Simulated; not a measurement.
# C_O (−2) in a 72-atom cell of ZnO (P6_3mc)

One charge state (−2) of a substitutional impurity in ZnO (P6_3mc), run in a cell of 72 host atoms with 1 O taken out and 1 C put in.

Program: an electronic-structure code. Level of theory: plane-wave PAW DFT, PBE; relaxation and single points of a defect supercell at fixed charge in a uniform background. Results are calculated unless marked as measured.

### Step 1. The structure

The cell holds 72 atoms: 36 Zn, 35 O and 1 C. Its edges and angles: a = 9.840 Å, b = 9.840 Å, c = 10.588 Å, α = 90.0°, β = 90.0°, γ = 120.0°. It derives from ZnO (space group P6_3mc). Nearest the centre at fractional (0.556, 0.444, 0.440): C36 at 0.00 Å, Zn30 at 2.00 Å, Zn62 at 2.00 Å, Zn38 at 2.00 Å, Zn33 at 2.01 Å, O31 at 3.25 Å, O27 at 3.25 Å, O59 at 3.25 Å. The cell carries charge −2.

Structure file:

```xyz
72
Lattice="9.8399 0.0000 0.0000 -4.9199 8.5216 0.0000 0.0000 0.0000 10.5879" Properties=species:S:1:pos:R:3 pbc="T T T"
Zn    1.6400    0.9468    2.6547
Zn    0.0000    1.8937    0.0077
O     0.0000    1.8937    2.0146
O     1.6400    0.9468    4.6616
Zn    1.6400    0.9468    7.9487
Zn    0.0000    1.8937    5.3017
O     0.0000    1.8937    7.3085
O     1.6400    0.9468    9.9555
Zn    0.0000    3.7874    2.6547
Zn   -1.6400    4.7342    0.0077
O    -1.6400    4.7342    2.0146
O     0.0000    3.7874    4.6616
Zn    0.0000    3.7874    7.9487
Zn   -1.6400    4.7342    5.3017
O    -1.6400    4.7342    7.3085
O     0.0000    3.7874    9.9555
Zn   -1.6400    6.6279    2.6547
Zn   -3.2800    7.5747    0.0077
O    -3.2800    7.5747    2.0146
O    -1.6400    6.6279    4.6616
Zn   -1.6400    6.6279    7.9487
Zn   -3.2800    7.5747    5.3017
O    -3.2800    7.5747    7.3085
O    -1.6400    6.6279    9.9555
Zn    4.9199    0.9468    2.6547
Zn    3.2800    1.8937    0.0077
O     3.2800    1.8937    2.0146
O     4.9199    0.9468    4.6616
Zn    4.9199    0.9468    7.9487
Zn    3.2800    1.8937    5.3017
O     3.2800    1.8937    7.3085
O     4.9199    0.9468    9.9555
Zn    3.2800    3.7874    2.6547
Zn    1.6400    4.7342    0.0077
O     1.6400    4.7342    2.0146
C     3.2800    3.7874    4.6616
Zn    3.2800    3.7874    7.9487
Zn    1.6400    4.7342    5.3017
O     1.6400    4.7342    7.3085
O     3.2800    3.7874    9.9555
Zn    1.6400    6.6279    2.6547
Zn    0.0000    7.5747    0.0077
O     0.0000    7.5747    2.0146
O     1.6400    6.6279    4.6616
Zn    1.6400    6.6279    7.9487
Zn    0.0000    7.5747    5.3017
O     0.0000    7.5747    7.3085
O     1.6400    6.6279    9.9555
Zn    8.1999    0.9468    2.6547
Zn    6.5599    1.8937    0.0077
O     6.5599    1.8937    2.0146
O     8.1999    0.9468    4.6616
Zn    8.1999    0.9468    7.9487
Zn    6.5599    1.8937    5.3017
O     6.5599    1.8937    7.3085
O     8.1999    0.9468    9.9555
Zn    6.5599    3.7874    2.6547
Zn    4.9199    4.7342    0.0077
O     4.9199    4.7342    2.0146
O     6.5599    3.7874    4.6616
Zn    6.5599    3.7874    7.9487
Zn    4.9199    4.7342    5.3017
O     4.9199    4.7342    7.3085
O     6.5599    3.7874    9.9555
Zn    4.9199    6.6279    2.6547
Zn    3.2800    7.5747    0.0077
O     3.2800    7.5747    2.0146
O     4.9199    6.6279    4.6616
Zn    4.9199    6.6279    7.9487
Zn    3.2800    7.5747    5.3017
O     3.2800    7.5747    7.3085
O     4.9199    6.6279    9.9555
```

The host's dielectric constants go in as inputs: (5.21, 5.21, 5.27) for the electrons alone, (10.46, 10.46, 11.47) with the ions, from a response run on this crystal (DFPT, PBE) at that run's own cell.

The cell's shortest repeat is 9.8 Å.

### Step 2. Geometry, PBE

Random displacements of about 0.03 Å break the site symmetry at the start, so that the relaxation can reach a distorted minimum if there is one. Forces are taken at the zone centre alone. The cell holds 2 electrons more than the neutral one, with a uniform background that keeps it neutral on the whole.

The input, qm2.relax_smeared/input.yaml:

```yaml
crystal:
  lattice:
    - [3.27996292, 0.0, 0.0]
    - [-1.63998146, 2.84053121, 0.0]
    - [0.0, 0.0, 5.29396839]
  atoms:
    - { symbol: Zn, position: [0.66666667, 0.33333333, 0.50145862] }
    - { symbol: Zn, position: [0.33333333, 0.66666667, 0.00145862] }
    - { symbol: O, position: [0.33333333, 0.66666667, 0.38054138] }
    - { symbol: O, position: [0.66666667, 0.33333333, 0.88054138] }
  supercell: [3, 3, 2]
  defects: [{ substitution: { at: 35, symbol: C } }]
total_charge: -2
basis:
  ecutwfc: 420
  xc_grid: 2
hamiltonian:
  xc: pbe
  pseudopotentials: { kind: paw, paw: { folder: soft_1 } }
kpoints:
  mp_grid: { grid: [1, 1, 1] }
scf:
  occupations: { method: fermi_dirac, width: 0.01 }
  max_iter: 60
output:
  forces: true
  charged_corrections:
    epsilon: [5.21, 5.21, 5.27]
    static_epsilon: [10.46, 10.46, 11.47]
relax:
  f_tol: 0.008
  max_steps: 80
  random_displacement: { amplitude: 0.03, seed: 5 }
checkpoint:
  write: "../qm2.relax_smeared.run"
  compress: false
  write_wavefunctions: true
  write_every: 100000
```

Launch:

```bash
$ dft run input.yaml --threads 4 --pin off --max-ram 7536MiB --backend cpu --events-out ev --progress --plain --runs-dir out
```

Numbers of over 12 decimals in the logs are rounded to 6 here.

The program printed:

```text
[... repeated set-up lines and file paths are left out, and long positions are rounded to six places ...]
Engine: dft, aarch64-unknown-linux-gnu
Pseudopotentials: kind: paw
Pseudopotential: Zn, paw, valence charge 12, recommended cutoff 420 eV (normal), soft_1/Zn.paw
Pseudopotential: O, paw, valence charge 6, recommended cutoff 420 eV (normal), soft_1/O.paw
Pseudopotential: C, paw, valence charge 4, recommended cutoff 420 eV (normal), soft_1/C.paw
Functional definition: PBE
  parameter kappa = 0.804
  parameter beta = 0.066725
  exchange = pbe_x(kappa = kappa, mu = beta*pi^2/3)
  correlation = pbe_c(beta = beta)
Crystal: 72 atoms, lattice volume = 887.815 Å³
Basis set: ecut = 420 eV, 17399 PW (Γ), exchange–correlation on 144×144×144 points (8 copies of the dense FFT grid, shifted against one another)
Bands: 396, of which v1, the nominal top of the filled ones, is band 324 counted from 1 (323 counted from 0)
Symmetry: 1 space group operations
k-points: 1
Non-local potential: Zn, projectors of the file, l = 0: 2, l = 1: 2, l = 2: 3, l = 3: 1
Non-local potential: O, projectors of the file, l = 0: 2, l = 1: 2, l = 2: 1
Non-local potential: C, projectors of the file, l = 0: 2, l = 1: 2, l = 2: 1
PAW form: soft (Blöchl's): semilocal exchange-correlation on the pseudo side does not see the compensation charge
PAW one-centre angular grid: Zn, 590 points (default); XC on 64 Gauss nodes
PAW one-centre angular grid: O, 110 points (default); XC on 64 Gauss nodes
PAW one-centre angular grid: C, 110 points (default); XC on 64 Gauss nodes
Initial density: superposition of atomic densities (chi_scale 0.1, normalization cell, long waves kept (reshape's long-wave potential 0.39 eV rms))
Initial wavefunctions: pseudopotential atomic-orbital guess
Functional: x = pbe(κ = 0.804, μ = 0.219515), c = pbe(β = 0.066725)
SCF iter   1: F=—  HF=-139607.837539 eV  |F-HF|=—  |Δ(HF+E_count)|=         —  Δρ=1.01e-1  dr2=8.31e1  ethr=3.10e-3  ⟨swp⟩=5.0  Hψ=1568  notcnv=0  defer=57
preconditioner: auto → Resta (q_TF=auto, 2.589 Å⁻¹)  ε∞=6.7  [insulator: Δε(μ)=0.858 eV  Ē_g=13.279 eV  σ=0.010 eV  W_gap=1.00  n_scr=242 (ndim 8)  ℏωp=31.7 eV  f_vac=0.001  D(μ)=0.00/eV (n_scr^D=0)  ε∞_Penn≈6.7]
SCF iter   2: F=—  HF=-139591.637009 eV  |F-HF|=—  |Δ(HF+E_count)|=    1.62e1  Δρ=2.93e-2  dr2=2.09e1  ethr=3.10e-3  ⟨swp⟩=2.0  Hψ=754  notcnv=0  defer=63
SCF iter   3: F=—  HF=-139587.705265 eV  |F-HF|=—  |Δ(HF+E_count)|=    3.93e0  Δρ=1.94e-2  dr2=2.70e0  ethr=3.10e-3  ⟨swp⟩=3.0  Hψ=754  notcnv=0  defer=63
SCF iter   4: F=—  HF=-139587.530597 eV  |F-HF|=—  |Δ(HF+E_count)|=   1.75e-1  Δρ=1.57e-2  dr2=2.06e0  ethr=4.17e-4  ⟨swp⟩=2.0  Hψ=754  notcnv=0  defer=63
SCF iter   5: F=—  HF=-139587.497188 eV  |F-HF|=—  |Δ(HF+E_count)|=   3.34e-2  Δρ=1.08e-2  dr2=9.25e-1  ethr=3.18e-4  ⟨swp⟩=2.0  Hψ=631  notcnv=0  defer=63
SCF iter   6: F=—  HF=-139587.546733 eV  |F-HF|=—  |Δ(HF+E_count)|=   4.95e-2  Δρ=8.26e-3  dr2=2.20e0  ethr=1.43e-4  ⟨swp⟩=2.0  Hψ=468  notcnv=0  defer=63
SCF iter   7: F=—  HF=-139587.547982 eV  |F-HF|=—  |Δ(HF+E_count)|=   1.25e-3  Δρ=6.76e-3  dr2=4.53e-1  ethr=1.43e-4  ⟨swp⟩=2.0  Hψ=344  notcnv=0  defer=63
SCF iter   8: F=—  HF=-139587.512816 eV  |F-HF|=—  |Δ(HF+E_count)|=   3.52e-2  Δρ=2.37e-3  dr2=5.37e-2  ethr=6.99e-5  ⟨swp⟩=2.0  Hψ=526  notcnv=0  defer=63
SCF iter   9: F=—  HF=-139587.517203 eV  |F-HF|=—  |Δ(HF+E_count)|=   4.39e-3  Δρ=3.98e-3  dr2=1.13e-1  ethr=8.28e-6  ⟨swp⟩=2.0  Hψ=754  notcnv=0  defer=63
SCF iter  10: F=—  HF=-139587.515676 eV  |F-HF|=—  |Δ(HF+E_count)|=   1.53e-3  Δρ=2.38e-3  dr2=4.72e-2  ethr=8.28e-6  ⟨swp⟩=1.0  Hψ=333  notcnv=0  defer=63
SCF iter  11: F=—  HF=-139587.517059 eV  |F-HF|=—  |Δ(HF+E_count)|=   1.38e-3  Δρ=2.22e-3  dr2=1.31e-1  ethr=7.28e-6  ⟨swp⟩=2.0  Hψ=334  notcnv=0  defer=63  recentre
SCF iter  12: F=—  HF=-139587.515925 eV  |F-HF|=—  |Δ(HF+E_count)|=   1.13e-3  Δρ=1.46e-3  dr2=2.42e-2  ethr=7.28e-6  ⟨swp⟩=2.0  Hψ=335  notcnv=0  defer=63
SCF iter  13: F=—  HF=-139587.515854 eV  |F-HF|=—  |Δ(HF+E_count)|=   7.04e-5  Δρ=5.33e-4  dr2=6.31e-3  ethr=3.74e-6  ⟨swp⟩=1.0  Hψ=333  notcnv=0  defer=63
SCF iter  14: F=—  HF=-139587.515949 eV  |F-HF|=—  |Δ(HF+E_count)|=   9.42e-5  Δρ=3.99e-4  dr2=3.97e-3  ethr=9.74e-7  ⟨swp⟩=1.0  Hψ=333  notcnv=0  defer=63
SCF iter  15: F=—  HF=-139587.515891 eV  |F-HF|=—  |Δ(HF+E_count)|=   5.74e-5  Δρ=1.95e-4  dr2=1.01e-3  ethr=6.13e-7  ⟨swp⟩=1.0  Hψ=333  notcnv=0  defer=63
SCF iter  16: F=—  HF=-139587.516810 eV  |F-HF|=—  |Δ(HF+E_count)|=   9.19e-4  Δρ=7.42e-5  dr2=1.01e-4  ethr=1.55e-7  ⟨swp⟩=1.0  Hψ=333  notcnv=0  defer=63
SCF iter  17: F=—  HF=-139587.516814 eV  |F-HF|=—  |Δ(HF+E_count)|=   3.64e-6  Δρ=4.57e-5  dr2=1.92e-5  ethr=1.55e-8  ⟨swp⟩=1.0  Hψ=333  notcnv=0  defer=63
SCF iter  18: F=—  HF=-139587.516815 eV  |F-HF|=—  |Δ(HF+E_count)|=   1.15e-6  Δρ=5.44e-5  dr2=2.14e-5  ethr=2.97e-9  ⟨swp⟩=2.0  Hψ=623  notcnv=0  defer=63
SCF iter  19: F=—  HF=-139587.516815 eV  |F-HF|=—  |Δ(HF+E_count)|=   2.08e-7  Δρ=4.12e-5  dr2=1.32e-5  ethr=2.97e-9  ⟨swp⟩=2.0  Hψ=622  notcnv=0  defer=63
SCF iter  20: F=—  HF=-139587.516815 eV  |F-HF|=—  |Δ(HF+E_count)|=   6.78e-8  Δρ=1.59e-5  dr2=1.99e-6  ethr=2.03e-9  ⟨swp⟩=1.0  Hψ=333  notcnv=0  defer=63
SCF iter  21: F=-139587.516815 eV  HF=-139587.516815 eV  |F-HF|=5.22e-7  |Δ(HF+E_count)|=   2.32e-7  Δρ=1.03e-5  dr2=9.03e-7  ethr=2.47e-10  ⟨swp⟩=3.0  Hψ=1015  notcnv=0
SCF 1 converged in 21 iterations: F = -139587.516815 eV  dr2 = 9.03e-7
  greatest PAW one-centre occupation: 0.988 electrons in one spin orbital (limit 2), on the Zn atom at site 8 (counted from 0), in its partial waves of l = 2
relax step   1: F+E_penalty+E_count = -139587.51681480 eV  Δ(F+E_penalty+E_count) = +0.000e0 eV  max|allowed force component| = 6.050e-1 eV/Å  Δτ_max = 0.0000 Å  (21 SCF iters, dr2 threshold 1.60e-6 eV, accepted)
[... the SCF cycles and remarks between the steps are left out from here to the last step ...]
relax step   2: F+E_penalty+E_count = -139587.74788909 eV  Δ(F+E_penalty+E_count) = -2.311e-1 eV  max|allowed force component| = 4.080e-1 eV/Å  Δτ_max = 0.0422 Å  (31 SCF iters, dr2 threshold 2.29e-5 eV, accepted)
relax step   3: F+E_penalty+E_count = -139587.93166657 eV  Δ(F+E_penalty+E_count) = -1.838e-1 eV  max|allowed force component| = 8.294e-2 eV/Å  Δτ_max = 0.0754 Å  (31 SCF iters, dr2 threshold 1.04e-5 eV, accepted)
relax step   4: F+E_penalty+E_count = -139587.93461272 eV  Δ(F+E_penalty+E_count) = -2.946e-3 eV  max|allowed force component| = 7.462e-2 eV/Å  Δτ_max = 0.0365 Å  (37 SCF iters, dr2 threshold 4.30e-7 eV, accepted)
[...]
SCF iter   4: F=—  HF=-139587.939326 eV  |F-HF|=—  |Δ(HF+E_count)|=   3.80e-5  Δρ=1.11e-4  dr2=1.62e-4  ethr=2.23e-7  ⟨swp⟩=1.0  Hψ=333  notcnv=0  defer=63
SCF iter   5: F=—  HF=-139587.939343 eV  |F-HF|=—  |Δ(HF+E_count)|=   1.68e-5  Δρ=1.14e-4  dr2=1.49e-4  ethr=2.50e-8  ⟨swp⟩=1.0  Hψ=333  notcnv=0  defer=63
SCF iter   6: F=—  HF=-139587.939331 eV  |F-HF|=—  |Δ(HF+E_count)|=   1.18e-5  Δρ=9.13e-5  dr2=1.01e-4  ethr=2.31e-8  ⟨swp⟩=1.0  Hψ=333  notcnv=0  defer=63
SCF iter   7: F=—  HF=-139587.939344 eV  |F-HF|=—  |Δ(HF+E_count)|=   1.27e-5  Δρ=7.21e-5  dr2=6.89e-5  ethr=1.55e-8  ⟨swp⟩=1.0  Hψ=333  notcnv=0  defer=63
SCF iter   8: F=—  HF=-139587.939396 eV  |F-HF|=—  |Δ(HF+E_count)|=   5.18e-5  Δρ=5.94e-5  dr2=4.75e-5  ethr=1.06e-8  ⟨swp⟩=2.0  Hψ=623  notcnv=0  defer=63
SCF iter   9: F=—  HF=-139587.939640 eV  |F-HF|=—  |Δ(HF+E_count)|=   2.44e-4  Δρ=4.13e-5  dr2=2.26e-5  ethr=7.33e-9  ⟨swp⟩=2.0  Hψ=623  notcnv=0  defer=63
SCF iter  10: F=—  HF=-139587.939638 eV  |F-HF|=—  |Δ(HF+E_count)|=   1.93e-6  Δρ=3.60e-5  dr2=1.48e-5  ethr=3.50e-9  ⟨swp⟩=1.0  Hψ=333  notcnv=0  defer=63
SCF iter  11: F=—  HF=-139587.939638 eV  |F-HF|=—  |Δ(HF+E_count)|=   1.50e-7  Δρ=2.76e-5  dr2=8.26e-6  ethr=2.28e-9  ⟨swp⟩=1.0  Hψ=333  notcnv=0  defer=63
SCF iter  12: F=—  HF=-139587.939641 eV  |F-HF|=—  |Δ(HF+E_count)|=   2.28e-6  Δρ=2.13e-5  dr2=5.00e-6  ethr=1.28e-9  ⟨swp⟩=2.0  Hψ=623  notcnv=0  defer=63
SCF iter  13: F=—  HF=-139587.939642 eV  |F-HF|=—  |Δ(HF+E_count)|=   9.00e-7  Δρ=1.37e-5  dr2=2.29e-6  ethr=7.72e-10  ⟨swp⟩=2.0  Hψ=623  notcnv=0  defer=63
SCF iter  14: F=—  HF=-139587.939642 eV  |F-HF|=—  |Δ(HF+E_count)|=   1.25e-7  Δρ=1.27e-5  dr2=1.85e-6  ethr=3.54e-10  ⟨swp⟩=2.0  Hψ=623  notcnv=0  defer=63
SCF iter  15: F=—  HF=-139587.939642 eV  |F-HF|=—  |Δ(HF+E_count)|=   2.39e-7  Δρ=1.08e-5  dr2=1.05e-6  ethr=2.85e-10  ⟨swp⟩=2.0  Hψ=623  notcnv=0  defer=63
SCF iter  16: F=—  HF=-139587.939642 eV  |F-HF|=—  |Δ(HF+E_count)|=   4.80e-9  Δρ=9.73e-6  dr2=9.98e-7  ethr=1.63e-10  ⟨swp⟩=1.0  Hψ=333  notcnv=0  defer=63
SCF iter  17: F=—  HF=-139587.939642 eV  |F-HF|=—  |Δ(HF+E_count)|=   9.63e-9  Δρ=7.44e-6  dr2=6.42e-7  ethr=1.54e-10  ⟨swp⟩=1.0  Hψ=333  notcnv=0  defer=63
SCF iter  18: F=—  HF=-139587.939642 eV  |F-HF|=—  |Δ(HF+E_count)|=   5.61e-8  Δρ=8.60e-6  dr2=6.90e-7  ethr=9.90e-11  ⟨swp⟩=2.0  Hψ=623  notcnv=0  defer=63
SCF iter  19: F=—  HF=-139587.939642 eV  |F-HF|=—  |Δ(HF+E_count)|=   4.31e-8  Δρ=5.24e-6  dr2=3.58e-7  ethr=9.90e-11  ⟨swp⟩=2.0  Hψ=623  notcnv=0  defer=63
SCF iter  20: F=—  HF=-139587.939642 eV  |F-HF|=—  |Δ(HF+E_count)|=   1.86e-8  Δρ=5.02e-6  dr2=3.34e-7  ethr=5.52e-11  ⟨swp⟩=1.0  Hψ=333  notcnv=0  defer=63
SCF iter  21: F=—  HF=-139587.939642 eV  |F-HF|=—  |Δ(HF+E_count)|=   2.08e-8  Δρ=4.59e-6  dr2=2.78e-7  ethr=5.15e-11  ⟨swp⟩=2.0  Hψ=623  notcnv=0  defer=63
SCF iter  22: F=—  HF=-139587.939642 eV  |F-HF|=—  |Δ(HF+E_count)|=   1.32e-8  Δρ=4.19e-6  dr2=2.09e-7  ethr=4.29e-11  ⟨swp⟩=2.0  Hψ=337  notcnv=0  defer=63
SCF iter  23: F=—  HF=-139587.939642 eV  |F-HF|=—  |Δ(HF+E_count)|=   2.14e-8  Δρ=3.45e-6  dr2=1.37e-7  ethr=3.22e-11  ⟨swp⟩=2.0  Hψ=623  notcnv=0  defer=63
SCF iter  24: F=—  HF=-139587.939642 eV  |F-HF|=—  |Δ(HF+E_count)|=   4.66e-9  Δρ=3.84e-6  dr2=1.34e-7  ethr=2.11e-11  ⟨swp⟩=2.0  Hψ=337  notcnv=0  defer=63
SCF iter  25: F=-139587.939642 eV  HF=-139587.939642 eV  |F-HF|=3.60e-8  |Δ(HF+E_count)|=   3.55e-9  Δρ=2.38e-6  dr2=5.76e-8  ethr=9.88e-12  ⟨swp⟩=2.0  Hψ=1026  notcnv=0
SCF 6 converged in 25 iterations: F = -139587.939642 eV  dr2 = 5.76e-8
relax step   6: F+E_penalty+E_count = -139587.93964163 eV  Δ(F+E_penalty+E_count) = -9.940e-5 eV  max|allowed force component| = 3.972e-3 eV/Å  Δτ_max = 0.0029 Å  (25 SCF iters, accepted)
NSCF: frozen V_eff on 1 k-points
the band table was solved once a step of the walk had ended and its energy, with any forces and stress, was formed, with the checks that follow a solve (1409 applications of the Hamiltonian). They found nothing against the state; [...]
SCF converged after 25 iterations
Free energy (F): -139587.939642 eV
Harris-Foulkes:  -139587.939642 eV  (|F-HF|=3.60e-8)
Internal energy: -139587.901751 eV  (E = F + TS)
E sigma→0 (E₀):  -139587.920696 eV
Entropy (-TS):   -0.037891 eV (-0.526 meV/atom)
Fermi energy:    7.529057 eV
--- Per-component energies (eV) ---
  E_band       = 909.821031
  E_kinetic    = 11258.129056
  E_local      = -80675.371027  (includes V_loc(G=0)·N_el)
  E_nonlocal   = 31571.556306
  E_hartree    = 30305.343420
  E_xc         = -5357.522374
  E_vxc        = -5068.258239  (∫ρ·V_xc dr)
  E_paw        = -74204.332736  (= ΣΔE_a)
  E_vpaw       = -16786.943349  (= ΣTr[D̂ρ^β])
  E_aug_tail   = 0.016786  (compensation charges beyond the density's cutoff)
  E_ewald      = -52485.721182
  E_smearing   = -0.037891  (= −TS)
  E_closure    = 0.000000  (closes the sum)
  E_deformation_potential = -27.115393  (in the stress; not in F)
  Σ components = -139587.939642   (vs F -139587.939642, Δ=0.00e0)
--- Forces (eV/Å), atoms counted from 1 ---
  atom   1  Zn     0.00066404     0.00044230     0.00012439
  atom   2  Zn    -0.00019269     0.00021538     0.00039388
  [... 24 atoms left out ...]
  atom  27  O     -0.00038409     0.00009688    -0.00009071
  [... 2 atoms left out ...]
  atom  30  Zn    -0.00108173     0.00397228    -0.00105853
  atom  31  O     -0.00016716    -0.00086112     0.00116321
  [... 1 atom left out ...]
  atom  33  Zn     0.00154088    -0.00077513    -0.00192215
  [... 2 atoms left out ...]
  atom  36  C     -0.00088370    -0.00240990    -0.00172826
  [... 1 atom left out ...]
  atom  38  Zn     0.00057461     0.00042690     0.00054424
  atom  39  O      0.00033642    -0.00004153     0.00035611
  [... 19 atoms left out ...]
  atom  59  O     -0.00118054    -0.00030637     0.00035723
  [... 2 atoms left out ...]
  atom  62  Zn    -0.00037751     0.00027869     0.00168804
  atom  63  O      0.00026853     0.00033802     0.00051373
  [... 9 atoms left out ...]
  max |Σ_I F_I| component: 6.53e-5 eV/Å
--- Charged-cell corrections in eV (Makov–Payne, q = -2.000 e, ε = [10.460, 10.460, 11.470]) ---
  F (periodic)     = -139587.939642  (uncorrected; the corrections below are reported, never added to it)
  E_corr1          = +0.791978  (monopole, q²α_M/2ε̄L, of the cell on which ε is isotropic)
  F Makov-Payne    = -139587.147663  (F + E_corr1; no measured alignment; for a localised charge, not one spread in a band: unchecked)
  no potential alignment in this run, which stands beside a crystal: run the host's input off dft write-host-input, and read the two finished runs by dft place-levels (neither reads a slab, a wire or a sheet, whose cell leaves a vacuum)
--- Band table (eV) ---
  k-point 0: bands = ["-11.1174", "-10.7958", "-10.7768", "-10.6928", [... 388 left out ...] "15.4725", "15.4846", "15.6522", "16.1775"]
--- Relaxed structure (6 steps of the walk, 6 accepted, 0 SCFs on fresh bases) ---
  F+E_penalty+E_count = -139587.93964163 eV   max|allowed force component| = 3.972e-3 eV/Å
  atoms:
    - { symbol: Zn, position: [0.225597, 0.112837, 0.250450] }
    - { symbol: Zn, position: [0.110797, 0.221994, 0.002343] }
    [... 24 atoms left out ...]
    - { symbol: O, position: [0.443421, 0.220130, 0.182661] }
    [... 2 atoms left out ...]
    - { symbol: Zn, position: [0.446446, 0.226609, 0.502670] }
    - { symbol: O, position: [0.441978, 0.217325, 0.693419] }
    [... 1 atom left out ...]
    - { symbol: Zn, position: [0.555723, 0.444562, 0.253732] }
    [... 2 atoms left out ...]
    - { symbol: C, position: [0.555570, 0.444365, 0.437204] }
    [... 1 atom left out ...]
    - { symbol: Zn, position: [0.446305, 0.552850, 0.502509] }
    - { symbol: O, position: [0.441950, 0.557825, 0.693324] }
    [... 19 atoms left out ...]
    - { symbol: O, position: [0.780106, 0.556655, 0.182505] }
    [... 2 atoms left out ...]
    - { symbol: Zn, position: [0.773357, 0.553171, 0.502205] }
    - { symbol: O, position: [0.782513, 0.557842, 0.693139] }
    [... 9 atoms left out ...]
```

The job ended after 2 min (4 threads of Arm Neoverse V2, shared host; peak memory 1.4 GiB; 7.7 min of CPU time).

Relaxation path:

| step | energy less that of the first step (eV) | largest force component (eV/Å) |
| --- | --- | --- |
| 1 | 0.0000 | 0.6050 |
| 2 | -0.2311 | 0.4080 |
| 3 | -0.4149 | 0.0829 |
| 4 | -0.4178 | 0.0746 |
| 5 | -0.4227 | 0.0107 |
| 6 | -0.4228 | 0.0040 |

The atoms that moved most (Å, from the sites as typed, ahead of the random displacement, the mean shift of all atoms taken out):

| atom | dx | dy | dz | length |
| --- | --- | --- | --- | --- |
| O59 | 0.017 | 0.010 | -0.078 | 0.081 |
| O35 | -0.016 | 0.009 | -0.078 | 0.080 |
| O27 | 0.000 | -0.017 | -0.077 | 0.079 |
| Zn37 | 0.000 | 0.000 | -0.074 | 0.074 |
| O40 | 0.000 | 0.000 | -0.064 | 0.064 |
| O31 | 0.000 | -0.041 | 0.037 | 0.055 |
| O39 | -0.036 | 0.020 | 0.036 | 0.055 |
| O63 | 0.035 | 0.020 | 0.034 | 0.053 |

The largest force component ends at 0.0040 eV/Å, within the tolerance of 0.008 eV/Å. The energy fell by 0.42 eV, counted from the randomly displaced start.

Neighbours of C36 at the end:

| atom | distance (Å) |
| --- | --- |
| Zn33 | 1.943 |
| Zn62 | 1.979 |
| Zn38 | 1.980 |
| Zn30 | 1.981 |
| Zn37 | 3.242 |
| O44 | 3.292 |
| O28 | 3.292 |
| O68 | 3.294 |
| O4 | 3.295 |
| O60 | 3.295 |
| O12 | 3.295 |
| O27 | 3.304 |
| O35 | 3.305 |
| O59 | 3.307 |
| O63 | 3.329 |
| O39 | 3.331 |

(Continued in part 2 of 2.)

[Logs are printed without paths, hosts, clocks, repeated set-up lines and the standing remarks that a program may print on its own settings, such as how far it seeks lower states.]

[Hosts, paths, dates, database ids (printed as entryN), source tags and the programs' standing remarks are cut or masked in the printed files.]

[A defect's name tells the site on which it was built; relaxed atoms can leave that site.]

[For some hosts the program warned that the k-mesh of the response run may be too coarse for force constants and the static dielectric constant; such warnings are not shown here.]
